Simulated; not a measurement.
# MgTe: optical spectrum from first principles, part 2 of 2

Wanted: where MgTe starts to absorb, how strongly, and its refractive index.

DFT, PBE, plane-wave PAW, default files, scalar-relativistic, independent-particle optical response without local fields.

So far, electronic dielectric constant ε∞, mean over x, y and z (by symmetry where fewer were run): step 3 (spectrum) 6.05.

## (4) Static response with local fields

Perturbation theory gives the static response with local fields and the functional's kernel, and it needs no empty bands.

This step: DFT, PBE, plane-wave PAW, default files, scalar-relativistic, static field response by perturbation theory with local fields.

Input file input.yaml:

```yaml
crystal:
  lattice:
    - [0.0, 3.2319988239, 3.2319988239]
    - [3.2319988239, 0.0, 3.2319988239]
    - [3.2319988239, 3.2319988239, 0.0]
  atoms:
    - { symbol: Te, position: [0.25, 0.25, 0.25] }
    - { symbol: Mg, position: [0.0, 0.0, 0.0] }
kpoints:
  mp_grid: { grid: [6, 6, 6] }
scf:
  occupations: { method: fixed }
hamiltonian:
  xc: pbe
  pseudopotentials: { kind: paw }
dielectric: {}
```

On the command line:

```bash
> dft run input.yaml --threads 4 --pin off --max-ram 8192MiB --backend cpu --events-out ev --progress --plain --runs-dir out
```

Numbers of over 12 decimals in the logs are rounded to 6 here.

Output:

```text
[...]
Crystal: 2 atoms, lattice volume = 67.522 Å³
Basis set: ecut = 420 eV, 1363 PW (Γ), exchange–correlation on 64×64×64 points (8 copies of the dense FFT grid, shifted against one another)
Bands: 17, of which v1, the nominal top of the filled ones, is band 13 counted from 1 (12 counted from 0)
Symmetry: 24 space group operations
k-points: 46 of 216 (irreducible under 4 space group operations, time reversal used)
[...]
SCF iter   1: F=—  HF=-8905.520486 eV  |F-HF|=—  |Δ(HF+E_count)|=         —  Δρ=8.39e-4  dr2=8.52e-4  ethr=1.77e-3  ⟨swp⟩=5.0  Hψ=3543  notcnv=0  defer=86
[...]
SCF iter   7: F=-8905.518843 eV  HF=-8905.518843 eV  |F-HF|=9.09e-12  |Δ(HF+E_count)|=   1.84e-9  Δρ=1.67e-7  dr2=1.56e-11  ethr=1.00e-12  ⟨swp⟩=6.0  Hψ=2979  notcnv=0
SCF 1 converged in 7 iterations: F = -8905.518843 eV  dr2 = 1.56e-11
[...]
DFPT response loops at Γ: preconditioner auto → none (the input reference at scf.mixing.eps_inf says where Resta's filter doesn't serve); β = 0.50; Broyden in place of MSR1
── the response to a field inside a basis, on 6×6×6 k-points: an SCF that follows is theirs, and a resumed run solves both again ──
Bands: 14, of which v1, the nominal top of the filled ones, is band 13 counted from 1 (12 counted from 0)
k-points: 28 of 216 (irreducible under 6 space group operations, time reversal used)
[...]
Eigensolver: Dense (28 Hₖ)
SCF iter   1: F=—  HF=-8905.518485 eV  |F-HF|=—  |Δ(HF+E_count)|=         —  Δρ=8.63e-5  dr2=4.25e-6  ethr=1.00e-1
[...]
SCF iter   3: F=-8905.518487 eV  HF=-8905.518486 eV  |F-HF|=1.06e-7  |Δ(HF+E_count)|=   5.89e-7  Δρ=1.51e-5  dr2=6.84e-8  ethr=1.57e-9
SCF 1 converged in 3 iterations: F = -8905.518487 eV  dr2 = 6.84e-8
[...]
SCF converged after 7 iterations
Free energy (F): -8905.518843 eV
[...]
Internal energy: -8905.518843 eV  (E = F + TS)
E sigma→0 (E₀):  -8905.518843 eV
Fermi energy:    4.300809 eV
[...]
--- Band table (eV; the first three rows and the last of 46) ---
  k-point 0: bands = [... 9 lower, -5.8806, 4.3008, 4.3008, 4.3008, 6.7210, 9.7730, 9.7730, 9.7730]
  k-point 1: bands = [... 9 lower, -5.7515, 3.1209, 4.1832, 4.1832, 7.6006, 9.8112, 10.0296, 10.0296]
  k-point 2: bands = [... 9 lower, -5.4607, 1.6823, 3.9772, 3.9772, 7.6665, 10.0084, 10.0084, 11.1815]
  k-point 45: bands = [... 9 lower, -5.1421, 1.5169, 2.5211, 3.2779, 8.7802, 9.4027, 10.8184, 11.6394]
--- Dielectric response (ions clamped): 3 representative field directions + reference, inside a basis on a mesh of 216 k-points (Σ response iterations 15) ---
  ε∞ (high-frequency dielectric tensor):
        5.511895     0.000000     0.000000
        0.000000     5.511895     0.000000
        0.000000     0.000000     5.511895
  Born effective charges Z* (e; rows j = field, columns β = displacement):
    site 0:
        -1.92091   -0.00000    0.00000
        -0.00000   -1.92091    0.00000
         0.00000    0.00000   -1.92091
    site 1:
         1.92091    0.00000   -0.00000
         0.00000    1.92091   -0.00000
        -0.00000   -0.00000    1.92091
  Z* charge neutrality: 3.188e-4 e pre-enforcement
  solved inside a basis spanned on kpoints, on 6×6×6 k-points, its susceptibility summed on 12×12×12: ε∞ is read to err by 1.4e-2, Z* by 1.7e-2 e (field_mesh: kpoints solves on kpoints); Z* is corrected for what the basis lacks
```

It took 13 s on 4 threads of Intel Xeon Platinum 8259CL at 2.50GHz (Skylake/Cascade Lake), shared host; peak memory 0.73 GiB.

This step gave:

| Quantity | Value |
| --- | --- |
| electronic dielectric constant ε∞, mean over x, y and z (by symmetry where fewer were run) | 5.512 |

ε∞ with local fields:

```
5.51 0.00 0.00
0.00 5.51 0.00
0.00 0.00 5.51
```

Diagonal elements. Born, by row:

```csv
atom,Z*xx (e),Z*yy (e),Z*zz (e)
Te1,-1.921,-1.921,-1.921
Mg2,1.921,1.921,1.921
```

Mean Born charges are Te -1.92 and Mg +1.92, against formal valences of -2 and +2. They lie near the ionic values.

## (5) What came out

```
gap on the path                                                                                                                                     : 2.42 eV
least direct gap on the path                                                                                                                        : 2.42 eV
electronic dielectric constant ε∞, mean over x, y and z (by symmetry where fewer were run) (independent particles)                                  : 6.05
absorption onset, first axis (α over 10⁴ cm⁻¹, or the direct gap if that lies higher)                                                               : 2.45 eV
main peak of Im epsilon, first axis                                                                                                                 : 4.62 eV
centre of weight of the strongest loss peak in the window, first axis                                                                               : 13.8 eV
photocurrent from vertical transitions in a film 500 nm thick on a perfect mirror (two passes), AM1.5G, no front reflection, all carriers collected : 6.63 mA/cm²
electronic dielectric constant ε∞, mean over x, y and z (by symmetry where fewer were run) (static response with local fields)                      : 5.51
```

In words: At this level (PBE, independent particles) MgTe has ε∞ = 6.05 (5.51 with local fields) and n = 2.49 at 1550 nm; absorption sets in near 2.5 eV, and Im ε peaks at 4.6 eV. The gap on the path is direct, 2.42 eV. The absorption coefficient passes 10⁴ cm⁻¹ at 2.45 eV, inside the visible range. The strongest loss structure up to 20 eV has its centre of weight at 13.8 eV; a free-electron gas of the 14.5 electrons in the f-sum would put its plasmon at 17.2 eV. Distinct maxima of Im ε, read by a parabola through the highest points, lie at 4.62 eV (22) and 6.04 eV (10). The f-sum over the summed bands holds 14.5 of the cell's 26 electrons outside the frozen cores, 18 of which lie in bands more than 12 eV below the Fermi level, whose transitions come at higher energies. Up to 20 eV the strength has a mean oscillator energy of 5.8 eV, well above the main peak, so higher transitions carry much of it. A film 1 µm thick would pass 55 % of daylight and look yellow in transmission (x = 0.460, y = 0.504). A larger true gap would move the edge to shorter wavelengths and change the colour. With local fields and the functional's kernel the static response is 5.51 against 6.05 for independent particles (-9 %). In the base spectrum excitons and phonon-assisted transitions are missing, and so are local fields; PBE gaps are as a rule too small, which pulls the onset down and ε∞ up. In the base run ε includes the program's bounded estimate of what the bands above those summed add. Spin-orbit coupling is left out although heavy atoms are present.

[Logs are printed without paths, hosts, clocks, repeated set-up lines and the standing remarks that a program may print on its own settings, such as how far it seeks lower states.]

[Hosts, paths, dates, database ids (printed as entryN), source tags and the programs' standing remarks are cut or masked in the printed files.]
